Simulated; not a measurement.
# How well the gap of LaVO4 (P2_1/c) can be computed, part 3 of 3

Wanted: the gap of LaVO4 (P2_1/c) by functionals, hybrids and G0W0, carried to the basis limit, with what remains uncertain.

Density functionals, hybrids, G0W0, plane waves, PAW. Known limits of the many-body steps: not at the basis limit; f levels unsure; no spin polarisation; d states lean on the start; no spin-orbit coupling; coarse k mesh.

So far. Step 11 (G0W0@HSE06, 2×2×2 mesh, 462 empty bands, screening to …): Against the run with 2×2×2 mesh, 462 empty bands, screening to 72 eV on r2SCAN, the gap moves by +0.31 eV, while the start moved by +1.21 eV. Step 12 (G0W0@r2SCAN, 2×2×2 mesh, 462 empty bands, screening to …): Against the run with 2×2×2 mesh, 462 empty bands, screening to 72 eV, the gap moves by +0.09 eV.

In doubt: masses and optical values from hybrid runs of this build are listed as unsure (step 11), which bears on the screening that GW takes from such a start.

### Step 13. G0W0@r2SCAN, 2×2×2 mesh, 462 empty bands, screening to 72 eV, hard PAW files

Level of this step: G0W0 on r2SCAN, plane waves, PAW.

Other atomic data (hard PAW) test the pseudisation: the cutoff goes from 500 to 1050 eV, with the same valence electrons.

Input file input.yaml:

```yaml
crystal:
  lattice:
    - [6.725, 0.0, 0.0]
    - [0.0, 7.2827, 0.0]
    - [-4.9123006198, 0.0, 6.8121466218]
  atoms:
    - { symbol: La, position: [0.827399, 0.157198, 0.723776] }
    - { symbol: La, position: [0.172601, 0.657198, 0.776224] }
    - { symbol: La, position: [0.172601, 0.842802, 0.276224] }
    - { symbol: La, position: [0.827399, 0.342802, 0.223776] }
    - { symbol: V, position: [0.31429, 0.16481, 0.69917] }
    - { symbol: V, position: [0.68571, 0.66481, 0.80083] }
    - { symbol: V, position: [0.68571, 0.83519, 0.30083] }
    - { symbol: V, position: [0.31429, 0.33519, 0.19917] }
    - { symbol: O, position: [0.8171, 0.4979, 0.7446] }
    - { symbol: O, position: [0.1829, 0.9979, 0.7554] }
    - { symbol: O, position: [0.1829, 0.5021, 0.2554] }
    - { symbol: O, position: [0.8171, 0.0021, 0.2446] }
    - { symbol: O, position: [0.6098, 0.2795, 0.3821] }
    - { symbol: O, position: [0.3902, 0.7795, 0.1179] }
    - { symbol: O, position: [0.3902, 0.7205, 0.6179] }
    - { symbol: O, position: [0.6098, 0.2205, 0.8821] }
    - { symbol: O, position: [0.6587, 0.895, 0.4829] }
    - { symbol: O, position: [0.3413, 0.395, 0.0171] }
    - { symbol: O, position: [0.3413, 0.105, 0.5171] }
    - { symbol: O, position: [0.6587, 0.605, 0.9829] }
    - { symbol: O, position: [0.8898, 0.8436, 0.8857] }
    - { symbol: O, position: [0.1102, 0.3436, 0.6143] }
    - { symbol: O, position: [0.1102, 0.1564, 0.1143] }
    - { symbol: O, position: [0.8898, 0.6564, 0.3857] }
kpoints:
  mp_grid: { grid: [2, 2, 2] }
hamiltonian:
  xc: r2scan
  pseudopotentials: { kind: paw, source: dft }
scf:
  occupations: { method: fixed }
gw:
  n_empty_bands: 462
  ecut_chi: 72
  qp_bands: [v4, c4]
  qp_kpoints: band_edges
  screening: { model: contour_deformation }
```

Started as:

```console
$ dft run input.yaml --threads 24 --pin off --max-ram 82944MiB --backend cuda --events-out ev --progress --plain --runs-dir out --devices 1 --max-vram 78GiB
```

Numbers of over 12 decimals in the logs are rounded to 6 here.

Output:

```text
GPUs: using 1 of 1 available (devices: 1).
[...]
Crystal: 24 atoms, lattice volume = 333.633 Å³
Basis set: ecut = 1050 eV, 25807 PW (Γ), exchange–correlation on 320×360×400 points (64 copies of the dense FFT grid, shifted against one another)
Bands: 120, of which v1, the nominal top of the filled ones, is band 96 counted from 1 (95 counted from 0)
Symmetry: 4 space group operations
[...]
k-points: 8
[...]
1    98     10.8956   -16.0608    -5.8197   -23.8158  0.7481    12.8910    12.8309  root
     1    99     11.0689   -16.4506    -5.8756   -24.3580  0.7464    13.1694    13.1008  root
[...]
7    97     11.0182   -16.3303    -5.7229   -24.0523  0.7473    13.0828    13.0173  root
     7    98     11.0182   -16.3303    -5.7229   -24.0523  0.7473    13.0828    13.0173  root
     7    99     11.0767   -16.3513    -5.6947   -24.0402  0.7484    13.1351    13.0709  root
     7   100     11.0767   -16.3513    -5.6947   -24.0402  0.7484    13.1351    13.0709  root
[key lines of the parts left out:]
SCF converged after 13 iterations
```

Run time: 17 s. Hardware: 1 × NVIDIA GB200 (shared by 2 runs) with 24 threads of Arm Neoverse V2, shared host; peak memory 8.3 GiB; 72 s of CPU time.

Numbers from this step:

- bands summed: 558
- RPA ε∞ on this mesh (eigenvalues): 3.811, 3.841, 4.330
- plane waves in the screening matrix: 453
- G0W0 gap on the mesh: 5.867 eV
- k of the valence top: -0.5, 0, 0
- k of the conduction bottom: -0.5, -0.5, 0
- starting gap on the mesh: 3.926 eV
- least direct G0W0 gap on the computed points: 5.974 eV

Against the run with 2×2×2 mesh, 462 empty bands, screening to 72 eV, the gap moves by −0.014 eV.

### Step 14. G0W0@LDA, 2×2×2 mesh, 462 empty bands, screening to 72 eV

This step: G0W0 on LDA, plane waves, PAW.

Edit input.yaml of step 13 so:

```diff
@@ -33,4 +33,3 @@
 hamiltonian:
-  xc: r2scan
-  pseudopotentials: { kind: paw, source: dft }
+  xc: lda
 scf:
```

Output:

```text
GPUs: using 1 of 1 available (devices: 1).
[...]
Crystal: 24 atoms, lattice volume = 333.633 Å³
Basis set: ecut = 420 eV, 6513 PW (Γ)
Bands: 120, of which v1, the nominal top of the filled ones, is band 96 counted from 1 (95 counted from 0)
Symmetry: 4 space group operations
[...]
k-points: 8
[...]
7    95      6.7514   -25.3872     4.6161   -20.6050  0.7380     6.5850     6.5854  root
     7    96      6.7514   -25.3872     4.6161   -20.6050  0.7380     6.5850     6.5854  root
     7    97     10.5433   -16.4205    -5.9180   -24.6446  0.7375    12.9557    12.8494  root ?
     7    98     10.5433   -16.4205    -5.9180   -24.6446  0.7375    12.9557    12.8494  root ?
     7    99     10.5953   -16.4120    -5.8798   -24.5884  0.7390    12.9950    12.8919  root ?
     7   100     10.5953   -16.4120    -5.8798   -24.5884  0.7390    12.9950    12.8919  root ?
[key lines of the parts left out:]
SCF converged after 11 iterations
```

Elapsed: 7.9 s, on 1 × NVIDIA GB200 (shared by 2 runs) with 24 threads; peak memory 2.1 GiB.

This step gave:

- bands summed: 558
- RPA ε∞ on this mesh (eigenvalues): 4.263, 4.295, 4.872
- plane waves in the screening matrix: 453
- G0W0 gap on the mesh: 5.867 eV
- k of the valence top: -0.5, 0, 0
- k of the conduction bottom: -0.5, -0.5, 0
- starting gap on the mesh: 3.497 eV
- least direct G0W0 gap on the computed points: 5.970 eV

Against the run with 2×2×2 mesh, 462 empty bands, screening to 72 eV on HSE06, the gap moves by −0.33 eV, while the start moved by −1.65 eV.

### Step 15. The ladder

Times are wall times on 1 × NVIDIA GB200 (shared by 2 runs) with 24 threads of Arm Neoverse V2, shared host, good to a factor of about two. G0W0 rows are gaps on the mesh, lowered by the amount that the mesh misses the start's edges, a rough step that assumes the same correction there.

```csv
level,gap (eV),least direct gap (eV),time
r2SCAN,3.91,4.00,8.2 s
LDA,3.48,3.57,3.2 s
r2SCAN+SOC,3.91,4.00,8.8 s
HSE06,5.12,5.22,27 s
PBE0,5.90,6.00,28 s
G0W0@r2SCAN (163 empty bands),6.34,-,6.2 s
G0W0@r2SCAN (462 empty bands),5.86,-,11 s
G0W0@r2SCAN (995 empty bands),5.76,-,22 s
G0W0@HSE06 (462 empty bands),6.18,-,47 s
"G0W0@r2SCAN (462 empty bands, plasmon pole)",5.96,-,10 s
"G0W0@r2SCAN (462 empty bands, hard PAW)",5.85,-,17 s
G0W0@LDA (462 empty bands),5.85,-,7.9 s
```

### Step 16. Adding up the best estimate

```csv
term,eV,running total (eV)
"G0W0 on the mesh, top rung",5.775,5.775
"to the limit, by a line in one over the bands through the two top rungs",−0.111,5.664
band edges off the mesh,−0.017,5.647
"spin-orbit change, from r2SCAN",−0.0002,5.646
```

Changes that are not added in, each against a run with equal bands and cutoff:

```csv
change,eV
start HSE06,+0.31
plasmon pole in place of full frequency,+0.09
hard PAW files,−0.01
start LDA,−0.01
```

### Step 17. Outcome

| Property | Result |
| --- | --- |
| r2SCAN gap | 3.91 eV, indirect |
| HSE06 | 5.12 eV |
| PBE0 | 5.90 eV |
| G0W0, top rung on the mesh | 5.78 eV |
| best estimate, G0W0@r2SCAN with spin-orbit change | 5.65 eV |
| GW settings of the top rung | 2×2×2 mesh, 995 empty bands, screening to 120 eV |
| known limits | one-shot GW, static lattice; one k mesh, untested; f levels unsure; no spin polarisation; d states lean on the start; coarse k mesh |

**Reading.** The best estimate for G0W0@r2SCAN is 5.65 eV, indirect by r2SCAN+SOC, against 3.91 eV at the start (both with spin-orbit coupling). The pair of rungs below gives a limit −0.20 eV away. Of the changes left open the largest, +0.31 eV, comes from starting at HSE06. Among the functionals PBE0 comes nearest: +0.25 eV from the estimate. The RPA ε∞ on the GW mesh averages 4.0 against 4.2 from perturbation theory, which takes a denser mesh of its own and holds the xc response as well. All runs took 3.8 min, 53 % of it in G0W0. Against experiment, by the best estimate: the gap of 5.65 eV lies +2.25 eV from the measured 3.4 eV (indirect, 300 K, 2021); the gap of 5.65 eV lies +2.15 eV from the measured 3.5 ± 0.2 eV (kind not stated, quoted 2021). The calculation has static nuclei and no excitons; a measured gap holds zero-point and thermal motion, which mostly lowers it. A miss this large is more than these effects usually give: tightly bound excitons can cover part of it, absorption edges can read low, one-shot GW can overshoot, and the runs shown don't tell these apart. Since the estimate itself misses experiment by 2.20 eV, nearness to it is no verdict on a functional. The 2×2×2 mesh is coarse for this cell (its supercell is 13 Å along the shortest edge). The RPA ε∞ on it, from the r2SCAN start, is 3.79, 3.82 and 4.31; such meshes misread the long-range screening, most where the gap is narrow. Empty 4f levels lie among the conduction bands. Their place in the start is unsure; it enters the screening, and the edge itself where they lie low. The runs have no spin polarisation. For a closed low-spin shell that is the natural state; where a d or f shell is open it is a constraint, and the gap is then not the crystal's own. With d states at the gap, one-shot GW leans hard on its start.

[Paths, hosts, dates, memory and timing lines, banners, echoed tables and standing remarks are left out of the program output.]

[Logs are printed without paths, hosts, clocks, repeated set-up lines and the standing remarks that a program may print on its own settings, such as how far it seeks lower states.]

[Runs of the session that timed out or met a known fault of the program may be left out.]

[Cells called generated may have been cut or substituted from an entry of the Crystallography Open Database or the Materials Project.]

[Hosts, paths, dates, database ids (printed as entryN), source tags and the programs' standing remarks are cut or masked in the printed files.]
